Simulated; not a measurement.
# How many bands does the GW gap of In2S3 (Imm2) need?

Aim: see how the G0W0 gap of In2S3 (Imm2) on LDA moves with empty bands and screening cutoff, and what each rung costs.

Main program and level: unnamed code; G0W0 on LDA, plane waves, PAW; PAW set soft_1.

This is a report of a sequence of runs, with most program output left out.

## 1. Set-up

It takes space group Imm2 (No. 44, orthorhombic). Conventional cell: a = 3.969 Å, b = 12.086 Å, c = 5.585 Å, α = 90.00°, β = 90.00°, γ = 90.00°. Nearest to In lie 4 S at 2.39 to 2.52 Å. Nearest to S lie 3 In at 2.51 to 2.52 Å. Nearest to S lie 2 In at 2.39 Å. Farther neighbours and most contacts between anions are not listed.

The cell and positions are those that the Materials Project relaxed with its own functionals (PBE, PBE+U or r2SCAN), kept fixed.

## 2. 174 empty bands, screening to 69 eV

G0W0 replaces the xc potential by the self-energy, built once from these orbitals. Only a window of levels is corrected, while the sums run over the empty bands that the input names. This step takes PAW set soft_1 files.

Contents of input.yaml:

```yaml
crystal:
  lattice:
    - [-1.984383, 6.04316297, 2.79250246]
    - [1.984383, -6.04316297, 2.79250246]
    - [1.984383, 6.04316297, -2.79250246]
  atoms:
    - { symbol: In, position: [0.8347406, 0.99162093, 0.84311967] }
    - { symbol: In, position: [0.14850126, 0.99162093, 0.15688033] }
    - { symbol: S, position: [0.10597994, 0.76854349, 0.33743646] }
    - { symbol: S, position: [0.43110704, 0.76854349, 0.66256354] }
    - { symbol: S, position: [0.72967216, 0.72967216, 0.0] }
kpoints:
  mp_grid: { grid: [6, 6, 6] }
hamiltonian:
  xc: lda
  pseudopotentials: { kind: paw, paw: { folder: soft_1 }, xc_functional: pbe }
scf:
  occupations: { method: fixed }
gw:
  n_empty_bands: 174
  ecut_chi: 69
  qp_bands: [v2, c2]
  qp_kpoints: band_edges
  screening: { model: contour_deformation }
```

Launch:

```console
$ dft run input.yaml --threads 2 --pin off --max-ram 73728MiB --backend cuda --events-out ev --progress --plain --runs-dir out --devices 1 --max-vram 13GiB
```

Elapsed: 2 min, on 1 × NVIDIA H100 80GB HBM3 (shared by 6 runs) with 2 threads of AMD EPYC 7R13 (Zen 3), shared host; peak memory 1.8 GiB; 2.8 min of CPU time.

Numbers from this step:

```yaml
bands_summed: 196
rpa_eps_infinity_on_this_mesh_eigenvalues: 5.892, 6.183, 7.200
plane_waves_in_the_screening_matrix: 173
q_points_in_the_mesh: 216
g0w0_gap_on_the_mesh: 1.757 eV
k_of_the_valence_top: -0.5, -0.5, -0.5
k_of_the_conduction_bottom: 0, 0, 0
starting_gap_on_the_mesh: 0.6197 eV
z_at_the_valence_top: 0.7222
z_at_the_conduction_bottom: 0.7762
least_direct_g0w0_gap_on_the_computed_points: 1.818 eV
```

The gap on the mesh goes from 0.62 eV to 1.76 eV, a correction of +1.14 eV. Between the two edge states, bare exchange in place of the xc potential would open the gap by 6.79 eV, and correlation takes back 5.66 eV.

## 3. 493 empty bands, screening to 138 eV

Bands and screening cutoff are moved together, since each hides the error of the other.

input.yaml: that of step 2 with these lines changed.

```diff
@@ -19,4 +19,4 @@
 gw:
-  n_empty_bands: 174
-  ecut_chi: 69
+  n_empty_bands: 493
+  ecut_chi: 138
   qp_bands: [v2, c2]
```

Elapsed: 7.5 min, on 1 × NVIDIA H100 80GB HBM3 (shared by 6 runs) with 2 threads; peak memory 4.2 GiB; 12 min of CPU time.

This step gave:

- bands summed: 515
- RPA ε∞ on this mesh (eigenvalues): 5.859, 6.136, 7.149
- plane waves in the screening matrix: 513
- q-points in the mesh: 216
- G0W0 gap on the mesh: 1.737 eV
- k of the valence top: -0.5, -0.5, -0.5
- k of the conduction bottom: 0, 0, 0
- starting gap on the mesh: 0.6197 eV
- Z at the valence top: 0.7176
- Z at the conduction bottom: 0.7727
- least direct G0W0 gap on the computed points: 1.800 eV

Against the run with 6×6×6 mesh, 174 empty bands, screening to 69 eV, PAW set soft_1 files, the gap moves by −0.02 eV.

## 4. 1060 empty bands, screening to 230 eV

input.yaml: that of step 3 with these lines changed.

```diff
@@ -19,4 +19,4 @@
 gw:
-  n_empty_bands: 493
-  ecut_chi: 138
+  n_empty_bands: 1060
+  ecut_chi: 230.0
   qp_bands: [v2, c2]
```

It took 22 min on 1 × NVIDIA H100 80GB HBM3 (shared by 6 runs) with 2 threads; peak memory 13 GiB.

This step gave:

```
bands summed                                 : 1082
RPA ε∞ on this mesh (eigenvalues)            : 5.857, 6.132, 7.145
plane waves in the screening matrix          : 1053
G0W0 gap on the mesh                         : 1.809 eV
k of the valence top                         : -0.5, -0.5, -0.5
k of the conduction bottom                   : 0, 0, 0
starting gap on the mesh                     : 0.6197 eV
least direct G0W0 gap on the computed points : 1.867 eV
```

Against the run with 6×6×6 mesh, 493 empty bands, screening to 138 eV, PAW set soft_1 files, the gap moves by +0.07 eV.

## 5. Changing the k mesh: 4×4×4 mesh, 493 empty bands, screening to 138 eV, PAW set soft_1 files

A second mesh at equal bands and cutoff isolates the sampling error. Bands and cutoff differ from the step before, so it is read against an earlier run that matches them.

input.yaml: that of step 4 with these lines changed.

```diff
@@ -12,3 +12,3 @@
 kpoints:
-  mp_grid: { grid: [6, 6, 6] }
+  mp_grid: { grid: [4, 4, 4] }
 hamiltonian:
@@ -19,4 +19,4 @@
 gw:
-  n_empty_bands: 1060
-  ecut_chi: 230.0
+  n_empty_bands: 493
+  ecut_chi: 138
   qp_bands: [v2, c2]
```

Elapsed: 36 s, on 1 × NVIDIA H100 80GB HBM3 (shared by 6 runs) with 2 threads; peak memory 2.3 GiB; 49 s of CPU time.

This step gave:

* bands summed: 515
* RPA ε∞ on this mesh (eigenvalues): 6.250, 6.412, 9.288
* plane waves in the screening matrix: 513
* G0W0 gap on the mesh: 1.666 eV
* k of the valence top: -0.5, -0.5, -0.5
* k of the conduction bottom: 0, 0, 0
* starting gap on the mesh: 0.6176 eV
* least direct G0W0 gap on the computed points: 1.730 eV

Against the run with 6×6×6 mesh, 493 empty bands, screening to 138 eV, PAW set soft_1 files, the gap moves by −0.07 eV.

## 6. The runs together

Times are wall times on 1 × NVIDIA H100 80GB HBM3 (shared by 6 runs) with 2 threads of AMD EPYC 7R13 (Zen 3), shared host, good to a factor of about two.

```tsv
mesh	files	frequency	bands summed	cutoff (eV)	start (eV)	G0W0 (eV)	time	host memory (GiB)
6×6×6	PAW set soft_1	contour deformation	196	69	0.620	1.757	2 min	1.8
6×6×6	PAW set soft_1	contour deformation	515	138	0.620	1.737	7.5 min	4.2
6×6×6	PAW set soft_1	contour deformation	1082	230	0.620	1.809	22 min	13
4×4×4	PAW set soft_1	contour deformation	515	138	0.618	1.666	36 s	2.3
```

The parts of the quasiparticle energy at the two band edges (eV; QP = start + Σx + Σc − Vxc):

```tsv
run	edge	start	Σx	Σc	Vxc	Z	QP
196 bands	valence top	5.03	-18.48	2.65	-15.46	0.72	4.66
196 bands	conduction bottom	5.65	-10.01	-3.01	-13.78	0.78	6.41
515 bands	valence top	5.03	-18.48	2.36	-15.46	0.72	4.37
515 bands	conduction bottom	5.65	-10.01	-3.31	-13.78	0.77	6.11
1082 bands	valence top	5.03	-18.48	2.17	-15.46	0.72	4.18
1082 bands	conduction bottom	5.65	-10.01	-3.44	-13.78	0.77	5.99
```

## 7. Summary of results

```
196 bands, 69 eV   : 1.757 eV
515 bands, 138 eV  : 1.737 eV
1082 bands, 230 eV : 1.809 eV
mesh and start     : 6×6×6, LDA
```

What this shows: From 196 to 1082 bands the gap moves by +0.05 eV while the time grows 11-fold. Σc changes by −0.48 eV at the valence top and −0.43 eV at the conduction bottom, so the levels themselves move more than the gap between them. The gap turns back along the series, so no limit is drawn from it. On the 4×4×4 mesh in place of 6×6×6 the gap differs by −0.07 eV, of which −0.002 eV is already in the start. The many-body steps are scalar-relativistic: spin-orbit coupling is not in them.

[Paths, hosts, dates, memory and timing lines, banners, echoed tables and standing remarks are left out of the program output.]

[Logs are printed without paths, hosts, clocks, repeated set-up lines and the standing remarks that a program may print on its own settings, such as how far it seeks lower states.]

[Runs of the session that timed out or met a known fault of the program may be left out.]

[Cells called generated may have been cut or substituted from an entry of the Crystallography Open Database or the Materials Project.]

[Hosts, paths, dates, database ids (printed as entryN), source tags and the programs' standing remarks are cut or masked in the printed files.]
